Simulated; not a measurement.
# Bands by layer and vacuum level of monolayer T-NbTe2, part 2 of 4

How far below the vacuum do the levels of monolayer T-NbTe2 lie, and where along the normal do they sit? The plain 1×1 cell leaves out the charge-density wave that the real sheet forms.

DFT, PBEsol, plane-wave PAW, default files, scalar-relativistic (the session's first sound run).

So far, work function, upper face (eV): step 3 (relaxation) 4.71.

### 4. Bands by layer (continued)

A(k,E), total over k along the path and E. Zero: Fermi level.

Ten even steps from '_' (0.02 eV⁻¹) to '@' (3.40 eV⁻¹), each cell a mean:
```
....--======::......__________..........::--======----::....
======------========--::....::==++++******++======++**##**==
@@%%**====--==++++****######**++====--::::..........::--**@@
::::--++++==::::....::--==--::::......______________..----::
______....--==----====%%@@%%++--::....__________..::--..____
____________..::::==####++**##++++==--::::::::::--::..______
____________::--==++==......--++++++****######**::__________
________..------++**--......--++++++==--::::::::--..________
____..::------****----======----==::--==--::::--==++::..____
----==----++##========**%%**====**++====++++======++**==----
@@%%######++::--::::====--====::..--::::--========++**##%%@@
====**%%**----::::--::______..----::--::--========++****====
::--==::::****==--..__________..::==++**--::::::::..::--==::
%%**====****++==::..____________..==++++==------------==++%%
**++++++--......----::......::----::..::--::::::::::::--++**
........__________..::------::..________::--......::----::..
__________________________________________..--------::______
______________________________________________..____________
____________________________________________________________
____________________________________________________________
____________________________________________________________
____________________________________________________________
```
Columns: k along the path (Å⁻¹) from 0 to 2.66; rows upwards: E (eV) from -7.7 to 2.13.

A(k,E), top over k along the path and E. Zero: Fermi level.

Ten even steps from '_' (0.00 eV⁻¹) to '@' (0.85 eV⁻¹), each cell a mean:
```
____....::::....__..__________................______________
......__....::::------::::::--========--::..________....::..
------::::::--====++**%%@@@@##++----::..______________..::--
__....::::::........::--==--::....__________________..::..__
__________........::::------::::....______________::::..____
______________....::==--::--==----::::......::::--::________
__________..::--====--..____::========++++******::__________
________..====--==**--......--++++++++--::::::::--..________
____..--==----++++----======----==::--++==------==++::..____
----++==--++**==--::::--====::::====----==++======++**++==--
@@@@######++::--::..::::..::::....--::..::------====**%%%%@@
++++##%%++----::::::..______..::::::--::----------==++##++++
::====::::**++--::..____________::--++**--::::::....::--==::
%%**====****++==..______________..--==++++==============**%%
****++++--......::::::........::--....::==----------::--++**
....::..__________..::::--::::..________::--::....::--==::..
__________________________________________..--====--::..____
______________________________________________....__________
____________________________________________________________
____________________________________________________________
____________________________________________________________
____________________________________________________________
```
Columns: k along the path (Å⁻¹) from 0 to 2.66; rows upwards: E (eV) from -7.7 to 2.13.

A(k,E), middle over k along the path and E. Zero: Fermi level.

Ten even steps from '0' (0.01 eV⁻¹) to '9' (2.36 eV⁻¹), each cell a mean:
```
113443210000000011112344443211
454333333210001234566655567764
986433333332123333222222222369
223443211111211110000000001332
000113333336974211000000012100
000000112256456433321111210000
000000012331112333344433100000
000001112321011221111111100000
000011133222222221111111121000
112112322335653333222222222221
443332111133233111111222223344
112331111210001221112222233211
011113322000000012331111111110
321223331000000012321100001123
211110012211011221011000000112
000000000112221100000100001100
000000000000000000000011110000
000000000000000000000000000000
000000000000000000000000000000
000000000000000000000000000000
000000000000000000000000000000
000000000000000000000000000000
```
Columns: k along the path (Å⁻¹) from 0 to 2.66; rows upwards: E (eV) from -7.7 to 2.13.

Peaks of A(k,E) at the labelled points: for each region the eleven nearest the zero at most, each over 6 % of that point's highest, and the highest may be left out; weight and spread sum the levels within three half widths or 0.3 eV, so near peaks share levels. Peaks of the spectral function, the first 40 of 46 rows:

```
point  weight on  E (eV)  A (1/eV)  weight near the peak  rms spread of levels (eV)
    K      total   -4.08     4.523                     3                      0.057
    K      total    -2.5     3.754                     3                      0.147
    K      total    1.14     4.764                     3                      0.023
    K        top    -4.1     1.224                 0.816                      0.059
    K        top   -2.76     0.875                 0.853                      0.155
    K        top   -2.52      0.96                 0.853                      0.155
    K        top    1.16     0.473                 0.292                      0.014
    K     middle   -4.08     1.122                 0.724                       0.05
    K     middle   -2.48     1.468                 0.956                      0.083
    K     middle    1.14     3.402                 2.152                      0.024
    Γ      total   -4.76      1.63                     1                          0
    Γ      total   -2.18     3.585                     3                      0.183
    Γ      total    0.04     4.947                     3                      0.014
    Γ      total    0.98     3.427                     2                          0
    Γ        top   -4.76      0.36                 0.222                          0
    Γ        top   -2.16     0.478                 0.532                      0.191
    Γ        top    -1.8     0.578                 0.532                      0.191
    Γ        top    0.04     0.442                 0.241                      0.014
    Γ        top    0.98     1.159                 0.713                          0
    Γ     middle   -4.76     0.808                 0.495                          0
    Γ     middle   -2.18     2.088                 1.458                      0.136
    Γ     middle    0.04     3.263                 2.035                      0.012
    Γ     middle    0.96      0.46                 0.188                          0
    M      total   -5.28     1.673                     1                          0
    M      total    -4.1     1.746                     1                          0
    M      total   -3.08     1.875                     1                          0
    M      total   -2.42     2.009                     2                      0.265
    M      total   -1.92      1.96                     2                      0.265
    M      total   -0.76     2.896                     2                      0.076
    M      total    1.42     1.872                     2                      0.257
    M      total     1.9     1.877                     2                      0.257
    M        top   -5.28     0.454                 0.271                          0
    M        top    -4.1     0.586                 0.346                          0
    M        top   -3.08     0.408                 0.214                          0
    M        top   -2.42     0.407                 0.471                       0.26
    M        top    -1.9     0.524                 0.471                       0.26
    M        top    -0.7     0.699                 0.471                       0.07
    M        top    1.92     0.101                 0.057                      0.158
    M     middle   -5.28     0.414                 0.245                          0
    M     middle    -4.1     0.279                 0.136                          0
```

The DOS has structure finer than the step of the table below, so its rows give means over 0.5 eV, whole bins alone (the curve runs from -14.2 to 5.03 eV). Peaks (eV: height): total -10.78: 4.26, -4.08: 5.30, 1.23: 4.72, 3.62: 4.41; Te 5p -4.08: 3.92, -1.98: 2.69, -1.48: 2.25, 3.62: 1.78; Nb 4d -2.17: 1.60, -0.07: 2.11, 1.73: 3.08, 3.62: 1.72; Te 5s -10.68: 3.59; Nb 5s -12.07: 0.227, -11.38: 0.206, -4.58: 0.205, 3.62: 0.310.

* holds the states left over by the projection beside any projected weight of its own. Table of DOS by E, zero at the Fermi level; means over each step; values in states/eV/cell:

```
E (eV)   total    Te 5p    Nb 4d    Te 5s    Nb 5s   Nb 5p*    Te 4d
 -13.0  1.3e-5        0        0   7.6e-6   5.0e-6        0        0
 -12.5   0.117  0.00137   1.8e-4   0.0710   0.0440   9.7e-5   1.9e-6
 -12.0   0.629   0.0157  0.00235    0.403    0.205  0.00199   2.5e-5
 -11.5    1.34   0.0447   0.0384     1.07    0.183   0.0102   8.7e-5
 -11.0    3.33   0.0849    0.345     2.74    0.141   0.0195   2.1e-4
 -10.5    2.56   0.0351    0.235     2.24   0.0353   0.0180   1.2e-4
 -10.0  0.0186   2.2e-4  0.00120   0.0170   6.9e-5   1.6e-4   8.9e-7
  -9.5       0        0        0        0        0        0        0
  -9.0       0        0        0        0        0        0        0
  -8.5       0        0        0        0        0        0        0
  -8.0       0        0        0        0        0        0        0
  -7.5       0        0        0        0        0        0        0
  -7.0       0        0        0        0        0        0        0
  -6.5       0        0        0        0        0        0        0
  -6.0  6.0e-6        0        0        0   8.2e-7        0        0
  -5.5   0.105   0.0656   0.0241   8.7e-4   0.0138   7.9e-4   3.9e-5
  -5.0   0.876    0.546    0.199   0.0186    0.104  0.00771   3.5e-4
  -4.5    1.69     1.07    0.369   0.0716    0.158   0.0188   6.7e-4
  -4.0    3.72     2.68    0.752   0.0962    0.122   0.0664  0.00108
  -3.5    2.05     1.32    0.567   0.0565   0.0724   0.0329   8.4e-4
  -3.0    3.28     2.03     1.04    0.105   0.0397   0.0527  0.00128
  -2.5    3.75     2.17     1.38    0.111   0.0347   0.0439  0.00186
  -2.0    3.48     2.27     1.05   0.0733   0.0175   0.0655  0.00150
  -1.5    2.70     1.92    0.628   0.0716   0.0197   0.0549   8.2e-4
  -1.0    1.55     1.04    0.445   0.0214  0.00655   0.0328   4.9e-4
  -0.5    1.44    0.611    0.774   0.0149  0.00668   0.0300   7.6e-4
   0.0    2.18    0.599     1.51   0.0141  0.00732   0.0461  0.00124
   0.5   0.999    0.319    0.651  0.00141  0.00819   0.0195   3.9e-4
   1.0    2.95     1.17     1.68   0.0187   0.0237   0.0581   7.1e-4
   1.5    4.08    0.973     2.97   0.0128   0.0741   0.0551   5.7e-4
   2.0    1.30    0.205     1.02  0.00500   0.0473   0.0252   1.9e-4
   2.5    1.94    0.688    0.973   0.0764   0.0170    0.179  0.00146
   3.0    1.81    0.744    0.812   0.0694   0.0124    0.166  0.00109
   3.5    3.16     1.34     1.26    0.108    0.157    0.290  0.00157
   4.0    1.11    0.384    0.396   0.0542   0.0618    0.209   3.9e-4
   4.5    1.13   0.0331   0.0280   0.0203   0.0608    0.988   4.0e-5
```

This run's widths, added to any smearing of the DOS itself: Gaussian 0.45 eV, Lorentzian 0.05 eV plus 0.05 an eV of depth. The intensity by binding energy, zero at the Fermi level; values in % of the maximum within 13 eV:

```
binding energy (eV)  21.2 eV  40.8 eV  100 eV  1486.7 eV  5950 eV
               -1.0     1.01     1.02   0.609       1.08    0.702
               -0.5     2.86     2.95    1.26       2.56     1.36
                0.0     42.9     44.8    13.6       32.6     13.1
                0.5     49.1     50.3    19.0       41.6     20.5
                1.0     45.2     44.4    24.4       47.4     30.4
                1.5     65.1     63.2    39.6       73.5     50.5
                2.0     87.8     86.6    48.4       92.6     59.8
                2.5     97.5     97.5    50.8       98.2     60.5
                3.0     80.9     80.3    44.8       84.8     54.5
                3.5     59.0     58.0    35.0       64.9     43.5
                4.0     68.2     66.0    44.3       80.0     56.7
                4.5     40.4     39.4    27.2       48.0     34.3
                5.0     20.7     20.3    13.7       24.3     17.2
                5.5     6.77     6.69    4.76       8.15     5.88
                6.0     2.17     2.22    1.99       2.97     2.34
                6.5     1.25     1.34    1.57       2.04     1.76
                7.0    0.889     1.02    1.56       1.79     1.69
                7.5    0.709    0.887    1.77       1.84     1.86
                8.0    0.625    0.879    2.23       2.14     2.30
                8.5    0.623     1.00    3.11       2.83     3.16
                9.0    0.734     1.35    4.91       4.30     4.95
                9.5     1.13     2.35    9.48       8.11     9.52
               10.0     2.80     6.23    26.8       22.6     26.9
               10.5     8.40     18.6    79.4       66.9     79.3
               11.0     9.41     22.3    95.5       80.6     95.6
               11.5        -     11.9    57.3       48.0     57.8
               12.0        -     5.27    28.0       23.4     28.4
               12.5        -     2.41    12.6       10.6     12.9
               13.0        -     1.17    5.59       4.73     5.67
               13.5        -    0.717    3.17       2.70     3.21
               14.0        -    0.501    2.09       1.80     2.12
```

Maxima picked by a test of local sharpness, so broad peaks and shoulders can be missing; peaks within 0.45 eV of a curve's cut are left out. Valence peaks, by row:

```
photon energy (eV)  binding energy (eV)  height (% of the maximum within 13 eV)  main shell  its share (%)
              21.2                    4                                   68.68       Te 5p          59.79
              21.2                 2.35                                     100       Nb 4d          57.56
              21.2                  0.2                                   56.98       Nb 4d          80.48
              40.8                10.85                                   23.71       Te 5s          52.07
              40.8                    4                                   66.45       Te 5p          54.16
              40.8                 2.35                                     100       Nb 4d          62.15
              40.8                  0.2                                   59.37       Nb 4d           83.4
               100                10.85                                     100       Te 5s          96.56
               100                    4                                   44.58       Te 5p           75.6
               100                 2.35                                   51.36       Te 5p          67.67
              1487                10.85                                   84.51       Te 5s          90.48
              1487                    4                                   80.57       Te 5p          73.84
              1487                 2.35                                     100       Te 5p          61.34
              1487                  0.2                                   43.99       Nb 4d          61.07
              5950                10.85                                     100       Te 5s          96.86
              5950                    4                                   57.16       Te 5p          85.47
              5950                  2.3                                   61.14       Te 5p          82.78
```

From the Fermi level. Table of planar mean, electrostatic potential by z:

```
z (Å)  planar mean, electrostatic potential (eV)
    0                                       4.71
    1                                       4.71
    2                                       4.71
    3                                       4.71
    4                                       4.71
    5                                       4.66
    6                                       3.89
    7                                      -2.38
    8                                      -3.23
    9                                      -11.3
   10                                      -5.97
   11                                      0.239
   12                                     -0.257
   13                                       4.42
   14                                       4.69
   15                                       4.71
   16                                       4.71
   17                                       4.71
   18                                       4.71
```

Shapes are the site's partial DOS without matrix elements, which overweights lines from ligand s bands. Table of intensity, Nb L-beta2 by emission energy less the core level's binding energy, zero at the Fermi level; read off at these points:

emission energy less the core level's binding energy (eV), intensity, Nb L-beta2 (% of the unpolarised maximum) and a bar:
```
    -14.0        2.6 
    -13.5        3.2 
    -13.0        4.2 
    -12.5        5.7 #
    -12.0        8.0 ##
    -11.5       11.0 ###
    -11.0       13.2 ###
    -10.5       13.0 ###
    -10.0       10.9 ###
     -9.5        8.8 ##
     -9.0        7.5 ##
     -8.5        7.2 #
     -8.0        7.5 ##
     -7.5        8.5 ##
     -7.0       10.3 ##
     -6.5       13.4 ###
     -6.0       18.4 #####
     -5.5       26.4 #######
     -5.0       37.8 ###########
     -4.5       51.8 ###############
     -4.0       66.5 ####################
     -3.5       80.9 ########################
     -3.0       93.6 ############################
     -2.5       99.9 ##############################
     -2.0       95.9 #############################
     -1.5       86.3 ##########################
     -1.0       78.1 #######################
     -0.5       70.9 #####################
      0.0       57.8 #################
      0.5       39.9 ############
      1.0       25.5 #######
```

Sums over each group's atoms; left-over states aren't shared out by site. Site centres, by row:

```
  group  element  shell  occupied states  centre of occupied part (eV)  centre up to the window's top (eV)
layer 1       Te     5s            1.797                        -10.25                              -9.544
layer 1       Te     5p            4.077                        -2.799                               -1.41
layer 1       Te     4d         0.002721                        -2.833                             -0.7576
layer 2       Nb     5s           0.6041                        -7.764                              -3.905
layer 2       Nb     4d            4.367                        -2.869                             -0.2739
layer 3       Te     5s            1.797                        -10.25                              -9.544
layer 3       Te     5p            4.077                        -2.799                               -1.41
layer 3       Te     4d         0.002721                        -2.833                             -0.7576
```

Shapes are the site's partial DOS without matrix elements, which overweights lines from ligand s bands. Emission peaks, by row:

```
      line  energy (eV)  height (%)
Nb L-beta2        -10.8       13.47
Nb L-beta2        -2.45         100
```

Cost of the run (SCF, states at listed k-points, fields at the nuclei and DOS, PBEsol, NbTe2, 3 atoms, k-mesh 12×12×1, cutoff 420 eV): 10 s of wall time on 2 threads of Arm Neoverse V2, shared host.

(Part 2 of 4 ends here.)

[Logs are printed without paths, hosts, clocks, repeated set-up lines and the standing remarks that a program may print on its own settings, such as how far it seeks lower states.]

[Hosts, paths, dates, database ids (printed as entryN), source tags and the programs' standing remarks are cut or masked in the printed files.]

[Maps of the electrostatic potential energy from the program leave out the sawtooth potential of an applied field or a dipole correction, so their vacuum need not be flat; work functions include it.]
